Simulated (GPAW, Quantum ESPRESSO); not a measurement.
# Ti L₃ ELNES/XANES of TiS (P-6m2) from DFT, part 2 of 5

Aim: the Ti L₃ edge of TiS (P-6m2) by two routes, a Lanczos recursion (XSpectra) and a sum over empty bands (GPAW), to see which features are robust.

Quantum ESPRESSO 7.5 and GPAW 26.7.0; core-hole supercells, plane-wave PAW LDA.

So far. Step 2 (Ground state of the crystal (Quantum ESPRESSO)): The mesh shows no gap, so the system is treated as a metal and the core electron is put at the Fermi level (neutral cell). Step 3 (Spectrum without a core hole, Ti atom 1 (Quantum …): Main maxima below 30 eV (height): 2.1 eV (4.99), 7.6 eV (0.83), 9.5 eV (0.74) and 19.6 eV (0.41). At an L edge the dipole rule selects empty d (and weakly s) states on the absorber, and the strong line at the onset measures the empty part of its d band.

## (6) The atom with a core hole (Quantum ESPRESSO)

Level of this step: all-electron atom with a core hole and its PAW potential, LDA, scalar-relativistic (Quantum ESPRESSO).

The final state has one core electron fewer, so a PAW data set is made for an atom with that hole.

Contents of Ti.lda-nx-kjpaw-2pch.ld1.in:

```
&input
   title='Ti', zed=22., rel=1, iswitch=3, dft='PZ',
   config='1s2 2s2 2p5 3s2 3p6 4s2 4p0 3d3'
/
&inputp
   file_pseudopw='Ti.lda-nx-kjpaw-2pch.UPF', author='',
   lpaw=.true.,
   pseudotype=3,
   lloc=-1,
   rcloc=2.55,
   which_augfun='PSQ',
   rmatch_augfun_nc=.true.,
   nlcc=.true.,
   new_core_ps=.true.,
   rcore=1.3,
   tm=.true.,
   zval=5,
   lgipaw_reconstruction=.true., use_paw_as_gipaw=.true.
/
6
4S  1  0  2.00  0.00  2.00  2.75  0.0
4S  1  0  0.00  3.00  2.00  2.75  0.0
4P  2  1  0.00  0.00  2.00  2.75  0.0
4P  2  1  0.00  3.00  2.00  2.75  0.0
3D  3  2  3.00  0.00  1.20  2.30  0.0
3D  3  2  0.00  0.30  1.20  2.30  0.0
```

Started as:

```sh
$ ld1.x < Ti.lda-nx-kjpaw-2pch.ld1.in > Ti.lda-nx-kjpaw-2pch.ld1.out
```

The program printed:

```text
     [... banner and references ...]
PAW data will be used for GIPAW calculation
     --------------------------- All-electron run ----------------------------

     Ti
     scalar relativistic calculation

     atomic number is 22.00
     dft =PZ   lsd =0 sic =0 latt =0  beta=0.20 tr2=1.0E-14
     Exchange-correlation= PZ
                           (   1   1   0   0   0   0   0)
     mesh =1177 r(mesh) = 100.37945 a.u. xmin = -7.00 dx = 0.01250
     1 Ry =  13.60569312 eV, c = 137.03599908

     n l     nl                  e(Ry)          e(Ha)          e(eV)
     1 0     1S 1( 2.00)      -361.1684      -180.5842     -4913.9465
     2 0     2S 1( 2.00)       -41.6220       -20.8110      -566.2955
     2 1     2P 1( 5.00)       -35.2108       -17.6054      -479.0671
[...]
final scf error:  6.9E-15 reached in  28 iterations

     Etot =   -1669.921431 Ry,    -834.960716 Ha,  -22720.438531 eV

     Ekin =    1683.215275 Ry,     841.607638 Ha,   22901.310492 eV
     Encl =   -3958.662026 Ry,   -1979.331013 Ha,  -53860.340706 eV
     Eh   =     682.742160 Ry,     341.371080 Ha,    9289.180305 eV
     Exc  =     -77.216839 Ry,     -38.608420 Ha,   -1050.588622 eV

     normalization and overlap integrals

     s(1S/1S) =  1.000000  <r> =   0.0697  <r2> =    0.0065  r(max) =   0.0455
     s(1S/2S) = -0.002217
     s(1S/3S) = -0.000816
     s(1S/4S) = -0.000220
     s(2S/2S) =  1.000000  <r> =   0.3209  <r2> =    0.1216  r(max) =   0.2682
[...]
s(2P/2P) =  1.000000  <r> =   0.2840  <r2> =    0.0992  r(max) =   0.2169
     s(2P/3P) = -0.000362
     s(2P/4P) = -0.000071
     s(3S/3S) =  1.000000  <r> =   0.9781  <r2> =    1.1052  r(max) =   0.8470
[...]
Ekin =    1683.215275 Ry,     841.607638 Ha,   22901.310492 eV
     Encl =   -3958.662026 Ry,   -1979.331013 Ha,  -53860.340706 eV
     Eh   =     682.742160 Ry,     341.371080 Ha,    9289.180305 eV
     Exc  =     -77.216839 Ry,     -38.608420 Ha,   -1050.588622 eV

     normalization and overlap integrals

[...]
s(2S/4S) = -0.000121
     s(2P/2P) =  1.000000  <r> =   0.2840  <r2> =    0.0992  r(max) =   0.2169
     s(2P/3P) = -0.000362
     s(2P/4P) = -0.000071
     s(3S/3S) =  1.000000  <r> =   0.9781  <r2> =    1.1052  r(max) =   0.8470
     s(3S/4S) = -0.000069
     s(3P/3P) =  1.000000  <r> =   1.0395  <r2> =    1.2761  r(max) =   0.8685
     s(3P/4P) = -0.000042
     s(4S/4S) =  1.000000  <r> =   3.4207  <r2> =   13.5261  r(max) =   2.8122
     s(4P/4P) =  1.000000  <r> =   4.6894  <r2> =   25.9415  r(max) =   3.7023
     s(3D/3D) =  1.000000  <r> =   1.3869  <r2> =    2.5808  r(max) =   0.8685

     ------------------------ End of All-electron run ------------------------

     ---------------------- Testing the pseudopotential ----------------------

     Ti
     scalar relativistic calculation

     atomic number is 22.00   valence charge is  5.00
     dft = SLA  PZ   NOGX NOGC   lsd =0 sic =0 latt =0  beta=0.20 tr2=1.0E-14
     mesh =1177 r(mesh) = 100.37945 xmin = -7.00 dx = 0.01250

     n l     nl             e AE (Ry)        e PS (Ry)    De AE-PS (Ry)
[...]
2 1     4P   1( 0.00)       -0.11300       -0.11300       -0.00000
     3 2     3D   1( 3.00)       -0.46232       -0.46232        0.00000

     eps = 1.9E-18  iter =  4

     Etot =   -1669.921431 Ry,    -834.960716 Ha,  -22720.438531 eV
     Etotps =   -84.204218 Ry,     -42.102109 Ha,   -1145.656746 eV

     Ekin =      31.994201 Ry,      15.997100 Ha,     435.303276 eV
     Encl =     -50.153961 Ry,     -25.076980 Ha,    -682.379399 eV
     Ehrt =      11.172380 Ry,       5.586190 Ha,     152.007980 eV
     Ecxc =     -77.216838 Ry,     -38.608419 Ha,   -1050.588603 eV
     (Ecc =     -16.183171 Ry,      -8.091586 Ha,    -220.183265 eV)

     ---------------------- End of pseudopotential test ----------------------
```

Run time: 0.69 s. Hardware: 1 MPI rank of Arm Neoverse V2, shared host; peak memory 0.12 GiB.

## (7) Supercell with XCH, Ti atom 1 (Quantum ESPRESSO)

The holes are 5.7 Å apart. The excited electron is kept in the cell, where it fills the lowest empty states and screens the hole.

Contents of scf.in:

```
&control
   calculation='scf', prefix='x', pseudo_dir='../pp', outdir='tmp', tprnfor=.true.
/
&system
   ibrav=0, nat=12, ntyp=3, nbnd=38
   ecutwfc=40, ecutrho=330
   occupations='smearing', smearing='mv', degauss=0.015
/
&electrons
   conv_thr=1.2e-07, electron_maxstep=120
   mixing_beta=0.5
/
ATOMIC_SPECIES
Ti0 1.0 Ti.lda-nx-kjpaw-2pch.UPF
Ti 1.0 Ti.lda-nx-kjpaw.UPF
S 1.0 S.lda-nl-kjpaw.UPF
CELL_PARAMETERS angstrom
  4.90075617 2.82945290 0.00000000
  0.00000000 -5.65890579 0.00000000
  0.00000000 0.00000000 -6.43412422
ATOMIC_POSITIONS crystal
Ti0  0.33333333 0.00000000 0.00000000
Ti   0.66666667 0.66666667 0.00000000
Ti   0.33333333 0.00000000 0.50000000
Ti   0.00000000 0.33333333 0.00000000
Ti   0.66666667 0.66666667 0.50000000
Ti   0.00000000 0.33333333 0.50000000
S    0.00000000 0.00000000 0.75000000
S    0.33333333 0.66666667 0.75000000
S    0.00000000 0.00000000 0.25000000
S    0.66666667 0.33333333 0.75000000
S    0.33333333 0.66666667 0.25000000
S    0.66666667 0.33333333 0.25000000
K_POINTS automatic
5 5 4 0 0 0
```

Started as:

```sh
$ OMP_NUM_THREADS=1 mpirun --oversubscribe --bind-to none -np 4 pw.x -nk 4 -in scf.in > scf.out
```

The program printed:

```text
     [... banner and references ...]
[banner, memory and clock lines left out]
using ibrav=0 with symmetry is DISCOURAGED, use correct ibrav instead

     G-vector sticks info

     bravais-lattice index     =            0
     lattice parameter (alat)  =      10.6938  a.u.
     unit-cell volume          =    1204.1528 (a.u.)^3
     number of atoms/cell      =           12
     number of atomic types    =            3
     number of electrons       =        61.00
     number of Kohn-Sham states=           38
     kinetic-energy cutoff     =      40.0000  Ry
     charge density cutoff     =     330.0000  Ry
     scf convergence threshold =      1.2E-07
     mixing beta               =       0.5000
     number of iterations used =            8  plain     mixing
     Exchange-correlation= SLA  PZ   NOGX NOGC
                           (   1   1   0   0   0   0   0)

     celldm(1)=  10.693782  celldm(2)=   0.000000  celldm(3)=   0.000000
     celldm(4)=   0.000000  celldm(5)=   0.000000  celldm(6)=   0.000000

     crystal axes: (cart. coord. in units of alat)
               a(1) = (   0.866025   0.500000   0.000000 )
               a(2) = (   0.000000  -1.000000   0.000000 )
               a(3) = (   0.000000   0.000000  -1.136991 )

     reciprocal axes: (cart. coord. in units 2 pi/alat)
               b(1) = (  1.154701  0.000000  0.000000 )
               b(2) = (  0.577350 -1.000000  0.000000 )
               b(3) = (  0.000000  0.000000 -0.879515 )

     PseudoPot. #1 for Ti:     Pseudo is Projector augmented-wave + core cor, Zval =  5.0

     PseudoPot. #2 for Ti:     Pseudo is Projector augmented-wave + core cor, Zval =  4.0

[...]
estimated scf accuracy    <       0.00000032 Ry

     iteration # 26     ecut=    40.00 Ry     beta= 0.50
     Davidson diagonalization with overlap
     ethr =  5.28E-10,  avg # of iterations =  3.2

     End of self-consistent calculation

          k = 0.0000 0.0000 0.0000 (  5185 PWs)   bands (ev):

    -5.4529  -4.1161  -3.5460  -3.5460  -3.0845  -3.0845   2.3641   3.7045
     3.7396   3.8213   3.8213   4.0735   4.0735   4.3554   4.3554   5.4506
     5.4564   6.5523   6.5523   7.0864   7.0864   7.5449   7.6180   7.6180
     8.0177   9.8836   9.8836  10.0560  10.0560  10.1149  10.1149  10.6932
    10.6932  10.8332  11.2373  11.2373  11.3399  11.3765

     [... bands of 14 further k-points ...]

     the Fermi energy is    10.3550 ev

!    total energy              =    -888.52790499 Ry
     total all-electron energy =    -14967.987661 Ry
     estimated scf accuracy    <       0.00000010 Ry
     smearing contrib. (-TS)   =      -0.00158757 Ry
     internal energy E=F+TS    =    -888.52631742 Ry

     The total energy is F=E-TS. E is the sum of the following terms:
     one-electron contribution =      65.88326958 Ry
     hartree contribution      =      13.76780811 Ry
     xc contribution           =    -154.76703652 Ry
     ewald contribution        =    -193.00312414 Ry
     one-center paw contrib.   =    -620.40723444 Ry

     convergence has been achieved in  26 iterations

     Forces acting on atoms (cartesian axes, Ry/au):

     atom    1 type  1   force =     0.00000000   -0.00000000    0.00000000
     atom    2 type  2   force =     0.00000000    0.00000000    0.00000000
     atom    3 type  2   force =     0.00000000    0.00000000    0.00000000
[...]
atom   11 type  3   force =     0.00000000   -0.00378553    0.00469816
     atom   12 type  3   force =    -0.00327837    0.00189277    0.00469816

     Total force =     0.014779     Total SCF correction =     0.000355

     XML data file, charge density, pseudopotentials, collected wavefunctions
```

It took 48 s on 4 MPI ranks; peak memory 0.24 GiB; 3.2 min of CPU time.

Energy with the hole: -203649.847 eV, cores included.

(Part 2 of 5 ends here.)

[Banner, clock and machine lines of the logs are left out without a mark of their own.]

[Logs are printed without paths, hosts, clocks, repeated set-up lines and the standing remarks that a program may print on its own settings, such as how far it seeks lower states.]

[Hosts, paths, dates, database ids (printed as entryN), source tags and the programs' standing remarks are cut or masked in the printed files.]

[Lists of maxima count a maximum above −3 eV only where it reaches 4 % of the highest in the window and stands out from its surroundings by 2 % of it (1.5 % where it reaches 55 %); shoulders and weaker maxima are passed over, and of the rest the first, up to two pre-edge ones and the few strongest are named.]
